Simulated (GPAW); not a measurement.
**BaBiO3 (Pm-3m): the O K absorption edge**

What does one-electron theory with a core hole give for the O K edge of BaBiO3 (Pm-3m)?

Method: X-ray absorption from dipole matrix elements to empty bands, plane-wave PAW LDA, without spin-orbit coupling, in GPAW 26.7.0.

**1. The starting structure**

Symmetry: Pm-3m, No. 221, cubic system. The conventional cell has a = 4.428 Å, b = 4.428 Å, c = 4.428 Å, α = 90.00°, β = 90.00°, γ = 90.00°. Nearest to Bi lie 6 O at 2.21 Å. Nearest to Ba lie 12 O at 3.13 Å. O has 2 Bi at 2.21 Å and 4 Ba at 3.13 Å nearest. Farther neighbours and most contacts between anions are not listed.

Coordinates:

```
Bi Ba O
1.0
     4.42811    0.00000    0.00000
     0.00000    4.42811    0.00000
     0.00000    0.00000    4.42811
Bi Ba O
1 1 3
Cartesian
  0.0000 0.0000 0.0000
  2.2141 2.2141 2.2141
  0.0000 0.0000 2.2141
  2.2141 0.0000 0.0000
  0.0000 2.2141 0.0000
```

**2. The field without a hole**

A plain self-consistent run shows whether there is a gap, which decides the set-up of the core-hole run.

File scf.py:

```python
import numpy as np
from ase import Atoms
from ase.parallel import parprint, paropen
from gpaw import GPAW, PW, FermiDirac, Mixer, MixerDif, setup_paths
from gpaw.test import gen
setup_paths.insert(0, '.')
gen('O', name='nch1s', xcname='LDA', corehole=(1, 0, 0), write_xml=True)
from gpaw.mpi import world
world.barrier()

atoms = Atoms('BiBaO3',
    cell=[[4.428113, 0, 0],
     [0, 4.428113, 0],
     [0, 0, 4.428113]],
    scaled_positions=[[0, 0, 0],
     [0.5, 0.5, 0.5],
     [0, 0, 0.5],
     [0.5, 0, 0],
     [0, 0.5, 0]],
    pbc=True)
atoms.calc = calc = GPAW(legacy_gpaw=True, mode=PW(500), xc='LDA', setups={2: 'nch1s'},
    kpts={'size': (6, 6, 6), 'gamma': True}, occupations=FermiDirac(0.05),
    charge=0, mixer=Mixer(0.1, 5, 50), maxiter=150,
    convergence={'density': 0.0001}, txt='scf.txt')
energy = atoms.get_potential_energy() + calc.get_reference_energy()
ef = calc.get_fermi_level()
out = dict(energy=energy, fermi=ef, forces=atoms.get_forces().tolist())
parprint(f'all-electron energy {energy:.4f} eV, Fermi level {ef:.4f} eV')
ev = np.array([[calc.get_eigenvalues(k, s) for k in range(len(calc.get_ibz_k_points()))] for s in range(calc.get_number_of_spins())])
out['homo'], out['lumo'], out['counts'] = ev[ev < ef].max(), ev[ev > ef].min(), sorted(set((ev < ef).sum((0, 2)).tolist()))
out['filled'] = (ev[:, 0] < ef).sum(1).tolist()
import json
with paropen('out.json', 'w') as f:
    json.dump(out, f)
```

On the command line:

```sh
$ OMP_NUM_THREADS=1 mpirun -n 4 gpaw python scf.py
```

Numbers of over 12 decimals in the logs are rounded to 6 here.

What it wrote:

```text
Input parameters:
  convergence: {density: 0.0001}
  kpts: {gamma: True,
         size: (6, 6, 6)}
  maxiter: 150
  mixer: {backend: pulay,
          beta: 0.1,
          method: separate,
          nmaxold: 5,
          weight: 50}
  mode: {ecut: 500.0,
         name: pw}
  occupations: {fixmagmom: False,
                name: fermi-dirac,
                width: 0.05}
  setups: {2: nch1s}

Initialize ...

[... PAW data sets ...]

Reference energy: -811729.845432  # eV

Spin-paired calculation

[... convergence settings ...]
Symmetries present (total): 16
  [... symmetry matrices ...]

216 k-points: 6 x 6 x 6 Monkhorst-Pack grid + [1/12,1/12,1/12]
40 k-points in the irreducible part of the Brillouin zone
       k-points in crystal coordinates                weights
   0:     0.00000000    0.00000000    0.00000000          1/216
   1:     0.00000000    0.00000000    0.16666667          2/216
   2:     0.00000000    0.00000000    0.33333333          2/216
   3:     0.00000000    0.00000000    0.50000000          1/216
   4:     0.16666667    0.00000000    0.00000000          4/216
   5:     0.16666667    0.00000000    0.16666667          8/216
   6:     0.16666667    0.00000000    0.33333333          8/216
   7:     0.16666667    0.00000000    0.50000000          4/216
   8:     0.16666667    0.16666667    0.00000000          4/216
   9:     0.16666667    0.16666667    0.16666667          8/216
          ...
  39:     0.50000000    0.50000000    0.50000000          1/216

Wave functions: Plane wave expansion
  Cutoff energy: 500.000 eV
  Number of coefficients (min, max): 2168, 2272
  Pulay-stress correction: 0.000000 eV/Ang^3 (de/decut=0.000000)
  Using FFTW library
  Wavefunction extrapolation:
    Improved wavefunction reuse through dual PAW basis

Occupation numbers: Fermi-Dirac:
  width: 0.0500  # eV

Eigensolver
   Davidson(niter=2)

Densities:
  Coarse grid: 24*24*24 grid
  Fine grid: 48*48*48 grid
  Total Charge: 0.000000

Density mixing:
  Method: separate
  Backend: pulay
  Linear mixing parameter: 0.1
  old densities: 5
  Width of damping distribution: 1.1
  Damping of long wavelength oscillations: 50

[... Hamiltonian set-up ...]
Number of atoms: 5
Number of atomic orbitals: 26
Number of bands in calculation: 26
Number of valence electrons: 43
Bands to converge: occupied

... initialized

Initializing position-dependent things.

Density initialized from atomic densities
Creating initial wave functions:
  26 bands from LCAO basis set

Positions:
   0 Bi     0.000000    0.000000    0.000000    ( 0.0000,  0.0000,  0.0000)
   1 Ba     2.214056    2.214056    2.214056    ( 0.0000,  0.0000,  0.0000)
   2 O      0.000000    0.000000    2.214056    ( 0.0000,  0.0000,  0.0000)
   3 O      2.214056    0.000000    0.000000    ( 0.0000,  0.0000,  0.0000)
   4 O      0.000000    2.214056    0.000000    ( 0.0000,  0.0000,  0.0000)

Unit cell:
           periodic     x           y           z      points  spacing
  1. axis:    yes    4.428113    0.000000    0.000000    24     0.1845
  2. axis:    yes    0.000000    4.428113    0.000000    24     0.1845
  3. axis:    yes    0.000000    0.000000    4.428113    24     0.1845

  Lengths:   4.428113   4.428113   4.428113
  Angles:   90.000000  90.000000  90.000000

Effective grid spacing dv^(1/3) = 0.1845

iter:   1   -36.719271
iter:   2   -34.942687   -0.77  -0.95
iter:   3   -33.561822   -0.87  -1.08
iter:   4   -33.535686   -1.37  -1.40
iter:   5   -33.450209   -2.30  -1.82
iter:   6   -33.452912   -3.19  -2.49
iter:   7   -33.449324c  -3.51  -2.49
iter:   8   -33.450705c  -3.95  -2.87
iter:   9   -33.449520c  -4.60  -2.72
iter:  10   -33.449119c  -4.30  -2.95
iter:  11   -33.449114c  -5.81  -3.69
iter:  12   -33.449159c  -5.28  -3.74
iter:  13   -33.449107c  -5.66  -3.43
iter:  14   -33.449111c  -5.95  -3.94
iter:  15   -33.449112c  -7.06  -4.13c
iter:  16   -33.449106c  -6.80  -4.07c
iter:  17   -33.449106c  -8.12c -4.71c

Converged after 17 iterations.

Dipole moment: (-0.000000, -0.000000, -0.000000) |e|*Ang

Energy contributions relative to reference atoms: (reference = -811729.845432)

Kinetic:        +31.974226
Potential:      -28.213639
External:        +0.000000
XC:             -35.350891
Entropy (-ST):   -0.012493
Local:           -1.852556
SIC:             +0.000000
--------------------------
Free energy:    -33.455353
Extrapolated:   -33.449106

Showing only first 2 kpts
 Kpt  Band  Eigenvalues  Occupancy
  0    19      4.92165    2.00000
  0    20      4.92165    2.00000
  0    21      4.92165    2.00000
  0    22     10.86181    0.00000

  1    19      4.86819    2.00000
  1    20      4.86819    2.00000
  1    21      4.97346    2.00000
  1    22     10.30578    0.00000

Fermi level: 6.89572

No gap
No difference between direct/indirect transitions

Forces in eV/Ang:
  0 Bi    0.00000    0.00000    0.00000
  1 Ba    0.00000    0.00000    0.00000
  2 O     0.00000    0.00000    0.00000
  3 O     0.00000    0.00000    0.00000
  4 O     0.00000    0.00000    0.00000
Scalar-relativistic atomic LDA calculation for O (Oxygen, Z=8)
Core hole in 1s state (1s occupation: 2.0)
300 radial gridpoints.
|------------------------------------------------|
|------------------------------------------------|
[... the atom generator's iteration count ...]

Energy contributions:
-------------------------
Kinetic:      +74.266897
XC:            -7.772280
Potential:   -141.018865
-------------------------
Total:        -74.524248

state      eigenvalue         ekin         rmax
-----------------------------------------------
1s^2.0 :   -18.772897    28.821965        0.130
2s^2.0 :    -0.872866     3.204810        0.874
2p^4.0 :    -0.337925     2.553337        0.813
-----------------------------------------------
(units: Bohr and Hartree)

Generating PAW setup
Kinetic energy of the core from tauc = 57.689706
Cutoffs:
rc(s)=1.300
rc(p)=1.130
rc(d)=1.170
rc(vbar)=1.300
rc(comp)=1.260
rc(nct)=1.300

Kinetic energy of the core states: 57.643930
Charge: 0.0
Core electrons: 2.0
Valence electrons: 6.0
Pseudo-core charge: 0.000776
Shape function alpha=6.299
Pseudo-electron charge 5.666261
state    eigenvalue         norm
--------------------------------
2s(2) :    -0.872866     1.079797
*s    :     0.127134
2p(4) :    -0.337925     0.876472
*p    :     0.662075
*d    :     0.000000
--------------------------------

Diagonalizing with gridspacing h=0.050

state   all-electron     PAW
-------------------------------
2s:      -0.872866    -0.873954
2p:      -0.337925    -0.341740
*d:                    0.050276
*f:                    0.077289
-------------------------------
all-electron energy -811763.2945 eV, Fermi level 6.8957 eV
```

Run time: 13 s. Hardware: 4 MPI ranks of Arm Neoverse V2, shared host; peak memory 0.21 GiB; 51 s of CPU time.

The mesh shows no gap, so the system is treated as a metal and the core electron is put at the Fermi level (neutral cell).

**3. Spectrum without a core hole, O atom 3**

Without a hole the spectrum is the empty density of states of the right symmetry on the absorber, weighted by matrix elements. It needs only the small cell and serves as the baseline. The data set with a hole of occupation 0 only carries the core orbital.

The absorber has 2 Bi at 2.21 Å (linear, site symmetry 4/mmm).

File xas.py:

```python
import numpy as np
from ase import Atoms
from ase.parallel import parprint, paropen
from gpaw import GPAW, PW, FermiDirac, Mixer, MixerDif, setup_paths
from gpaw.test import gen
setup_paths.insert(0, '.')
gen('O', name='nch1s', xcname='LDA', corehole=(1, 0, 0), write_xml=True)
from gpaw.mpi import world
world.barrier()

atoms = Atoms('BiBaO3',
    cell=[[4.428113, 0, 0],
     [0, 4.428113, 0],
     [0, 0, 4.428113]],
    scaled_positions=[[0, 0, 0],
     [0.5, 0.5, 0.5],
     [0, 0, 0.5],
     [0.5, 0, 0],
     [0, 0.5, 0]],
    pbc=True)
atoms.calc = calc = GPAW(legacy_gpaw=True, mode=PW(500), xc='LDA', setups={2: 'nch1s'},
    kpts={'size': (8, 8, 8), 'gamma': True}, occupations=FermiDirac(0.1),
    charge=0, mixer=Mixer(0.1, 5, 50), maxiter=150,
    convergence={'density': 0.0001}, txt='scf.txt')
energy = atoms.get_potential_energy() + calc.get_reference_energy()
ef = calc.get_fermi_level()
out = dict(energy=energy, fermi=ef, forces=atoms.get_forces().tolist())
parprint(f'all-electron energy {energy:.4f} eV, Fermi level {ef:.4f} eV')
ev = np.array([[calc.get_eigenvalues(k, s) for k in range(len(calc.get_ibz_k_points()))] for s in range(calc.get_number_of_spins())])
out['homo'], out['lumo'], out['counts'] = ev[ev < ef].max(), ev[ev > ef].min(), sorted(set((ev < ef).sum((0, 2)).tolist()))
out['filled'] = (ev[:, 0] < ef).sum(1).tolist()

from ase.units import Ha
from gpaw.xas import dipole_matrix_elements
nb = int(calc.get_number_of_electrons() / 2) + 55
top, nb = nb, nb + 8 + nb // 12
nscf = calc.fixed_density(kpts={'size': (7, 7, 7), 'gamma': True}, nbands=nb,
    convergence={'bands': top, 'eigenstates': 1e-5}, maxiter=60, txt='nscf.txt')
cell = atoms.cell.array
ops = [cell.T @ U.T @ np.linalg.inv(cell.T) for U in nscf.wfs.kd.symmetry.op_scc]
E = np.arange(-25, 34, 0.1)
fwhm = np.interp(E, [4, 25], [0.9, 3.5])
Y, X, zero, highest = 0, 0, 1e9, 1e9
for spin in range(nscf.get_number_of_spins()):
    wfs = nscf.wfs
    A = dipole_matrix_elements(wfs.setups[2])
    eps = np.zeros((wfs.kd.nibzkpts, nb))
    d = np.zeros((3, A.shape[1], wfs.kd.nibzkpts, nb), complex)
    for kpt in wfs.kpt_u:
        if kpt.s == spin and 2 in kpt.P_ani:
            eps[kpt.k] = kpt.eps_n * Ha
            d[:, :, kpt.k] = (kpt.weight * wfs.nspins / 2) ** 0.5 * np.inner(A, kpt.P_ani[2])
    world.sum(eps)
    world.sum(d)
    T = np.einsum('amkn,bmkn->abkn', d, d.conj()).real
    T = sum(np.einsum('ai,ijkn,bj->abkn', R, T, R) for R in ops) / len(ops)
    empty = eps > ef
    zero, highest = min(zero, eps[empty].min()), min(highest, eps[:, top - 1].min())
    lines = [(eps, T, empty)] if spin == 0 else lines + [(eps, T, empty)]
for eps, T, empty in lines:
    f = np.einsum('aakn->akn', T).reshape(3, -1)
    x = eps.ravel() - zero
    w = np.interp(x, E, fwhm) / 2.35482
    g = np.exp(-0.5 * ((E[:, None] - x) / w) ** 2) / (w * (2 * np.pi) ** 0.5)
    Y = Y + (f * empty.ravel()) @ g.T
    X = X + (f * ~empty.ravel()) @ g.T
out.update(E=E.round(2).tolist(), xas=Y.tolist(), xes=X.tolist(), zero=zero, valid=highest - zero, nk=len(eps), nb=nb)
for i in range(0, len(E), 10):
    parprint(f'{E[i]:7.2f}', *(f'{v:10.3e}' for v in Y[:, i]))
import json
with paropen('out.json', 'w') as f:
    json.dump(out, f)
```

On the command line:

```sh
$ OMP_NUM_THREADS=1 mpirun -n 4 gpaw python xas.py
```

What it wrote:

```text
Input parameters:
  convergence: {density: 0.0001}
  kpts: {gamma: True,
         size: (8, 8, 8)}
  maxiter: 150
  mixer: {backend: pulay,
          beta: 0.1,
          method: separate,
          nmaxold: 5,
          weight: 50}
  mode: {ecut: 500.0,
         name: pw}
  occupations: {fixmagmom: False,
                name: fermi-dirac,
                width: 0.1}
  setups: {2: nch1s}

Initialize ...

[...]
*p    :     0.662075
*d    :     0.000000
--------------------------------

Diagonalizing with gridspacing h=0.050

state   all-electron     PAW
-------------------------------
2s:      -0.872866    -0.873954
2p:      -0.337925    -0.341740
*d:                    0.050276
*f:                    0.077289
-------------------------------
all-electron energy -811763.3012 eV, Fermi level 6.8720 eV
[...]
32.00  5.823e-05  5.823e-05  7.255e-05
  33.00  7.776e-05  7.776e-05  5.748e-05
[key lines of the parts left out:]
Converged after 17 iterations.
Dipole moment: (-0.000000, -0.000000, -0.000000) |e|*Ang
Free energy:    -33.468924
Fermi level: 6.87195
```

Run time: 46 s. Hardware: 4 MPI ranks; peak memory 0.31 GiB; 3.1 min of CPU time.

The O K spectrum, O atom 3, no core hole (energy from the lowest empty level; intensity scaled to a mean of 1 over the first 20 eV):

| E (eV) | intensity |
| --- | --- |
| -2.0 | 0.00 |
| -1.0 | 0.02 |
| 0.0 | 1.08 |
| 1.0 | 0.78 |
| 2.0 | 0.06 |
| 3.0 | 0.42 |
| 4.0 | 1.78 |
| 5.0 | 2.36 |
| 6.0 | 2.55 |
| 7.0 | 1.84 |
| 8.0 | 1.73 |
| 9.0 | 0.74 |
| 10.0 | 0.78 |
| 11.0 | 0.99 |
| 12.0 | 0.71 |
| 13.0 | 0.50 |
| 14.0 | 0.69 |
| 15.0 | 0.90 |
| 16.0 | 0.80 |
| 17.0 | 0.58 |
| 18.0 | 0.49 |
| 19.0 | 0.51 |
| 20.0 | 0.56 |
| 21.0 | 0.60 |
| 22.0 | 0.62 |
| 23.0 | 0.67 |
| 24.0 | 0.78 |
| 25.0 | 0.98 |
| 26.0 | 1.20 |
| 27.0 | 1.32 |
| 28.0 | 1.23 |
| 29.0 | 1.02 |
| 30.0 | 0.81 |
| 31.0 | 0.72 |

Main maxima below 24 eV (height): 0.2 eV (1.16), 5.5 eV (2.87), 7.6 eV (1.92), 11.0 eV (0.99) and 15.2 eV (0.91). A K edge sees empty p states on the absorber.

The same matrix elements for filled bands give the O K emission of O atom 3 (ground-state approximation; energy from the lowest empty level, largest value 1):

| E (eV) | emission |
| --- | --- |
| -24.00 | 0.00 |
| -23.25 | 0.00 |
| -22.50 | 0.00 |
| -21.75 | 0.00 |
| -21.00 | 0.00 |
| -20.25 | 0.00 |
| -19.50 | 0.00 |
| -18.75 | 0.00 |
| -18.00 | 0.00 |
| -17.25 | 0.00 |
| -16.50 | 0.00 |
| -15.75 | 0.00 |
| -15.00 | 0.00 |
| -14.25 | 0.00 |
| -13.50 | 0.00 |
| -12.75 | 0.00 |
| -12.00 | 0.01 |
| -11.25 | 0.01 |
| -10.50 | 0.02 |
| -9.75 | 0.02 |
| -9.00 | 0.01 |
| -8.25 | 0.00 |
| -7.50 | 0.00 |
| -6.75 | 0.02 |
| -6.00 | 0.13 |
| -5.25 | 0.15 |
| -4.50 | 0.14 |
| -3.75 | 0.37 |
| -3.00 | 0.79 |
| -2.25 | 0.90 |
| -1.50 | 0.24 |
| -0.75 | 0.06 |
| 0.00 | 0.03 |
| 0.75 | 0.00 |
| 1.50 | 0.00 |
| 2.25 | 0.00 |
| 3.00 | 0.00 |

Emission maxima: -5.4 eV (0.16) and -2.6 eV (1.00).

**4. Reference energy of the supercell**

The photon energy needs a difference of total energies, so the cell and mesh of the coming hole run are first run without a hole.

Changes to scf.py since step 2:

```diff
@@ -10,14 +10,29 @@
 
-atoms = Atoms('BiBaO3',
-    cell=[[4.428113, 0, 0],
-     [0, 4.428113, 0],
-     [0, 0, 4.428113]],
+atoms = Atoms('Bi4Ba4O12',
+    cell=[[4.428113, 4.428113, 4.428113],
+     [-4.428113, 4.428113, -4.428113],
+     [-4.428113, 4.428113, 4.428113]],
     scaled_positions=[[0, 0, 0],
+     [0.5, 0.5, 0],
+     [0, 0.5, 0.5],
+     [0.5, 0, 0.5],
+     [0.5, 0, 0],
+     [0, 0.5, 0],
      [0.5, 0.5, 0.5],
      [0, 0, 0.5],
-     [0.5, 0, 0],
-     [0, 0.5, 0]],
+     [0, 0.75, 0.25],
+     [0.5, 0.25, 0.25],
+     [0, 0.25, 0.75],
+     [0.5, 0.75, 0.75],
+     [0.25, 0, 0.75],
+     [0.75, 0.5, 0.75],
+     [0.25, 0.5, 0.25],
+     [0.75, 0, 0.25],
+     [0.25, 0.25, 0],
+     [0.75, 0.75, 0],
+     [0.25, 0.75, 0.5],
+     [0.75, 0.25, 0.5]],
     pbc=True)
-atoms.calc = calc = GPAW(legacy_gpaw=True, mode=PW(500), xc='LDA', setups={2: 'nch1s'},
-    kpts={'size': (6, 6, 6), 'gamma': True}, occupations=FermiDirac(0.05),
+atoms.calc = calc = GPAW(legacy_gpaw=True, mode=PW(500), xc='LDA', setups={8: 'nch1s'},
+    kpts={'size': (4, 4, 4), 'gamma': True}, occupations=FermiDirac(0.1),
     charge=0, mixer=Mixer(0.1, 5, 50), maxiter=150,
```

On the command line:

```sh
$ OMP_NUM_THREADS=1 mpirun -n 4 gpaw python scf.py
```

What it wrote:

```text
Input parameters:
  convergence: {density: 0.0001}
  kpts: {gamma: True,
         size: (4, 4, 4)}
  maxiter: 150
  mixer: {backend: pulay,
          beta: 0.1,
          method: separate,
          nmaxold: 5,
          weight: 50}
  mode: {ecut: 500.0,
         name: pw}
  occupations: {fixmagmom: False,
                name: fermi-dirac,
                width: 0.1}
  setups: {8: nch1s}

Initialize ...

[...]
2s(2) :    -0.872866     1.079797
*s    :     0.127134
2p(4) :    -0.337925     0.876472
*p    :     0.662075
*d    :     0.000000
--------------------------------

Diagonalizing with gridspacing h=0.050

state   all-electron     PAW
-------------------------------
2s:      -0.872866    -0.873954
2p:      -0.337925    -0.341740
*d:                    0.050276
*f:                    0.077289
-------------------------------
all-electron energy -3247053.1924 eV, Fermi level 6.8452 eV
[key lines of the parts left out:]
Converged after 17 iterations.
Dipole moment: (-0.000000, -0.000000, 0.000000) |e|*Ang
Free energy:   -133.863893
Fermi level: 6.84519
```

It took 2.1 min on 4 MPI ranks; peak memory 0.44 GiB; 8.2 min of CPU time.

Reference energy: -3247053.192 eV with the cores included.

(Continued in part 2 of 3.)

[Banner, clock and machine lines of the logs are left out without a mark of their own.]

[Logs are printed without paths, hosts, clocks, repeated set-up lines and the standing remarks that a program may print on its own settings, such as how far it seeks lower states.]

[Hosts, paths, dates, database ids (printed as entryN), source tags and the programs' standing remarks are cut or masked in the printed files.]

[Lists of maxima count a maximum above −3 eV only where it reaches 4 % of the highest in the window and stands out from its surroundings by 2 % of it (1.5 % where it reaches 55 %); shoulders and weaker maxima are passed over, and of the rest the first, up to two pre-edge ones and the few strongest are named.]
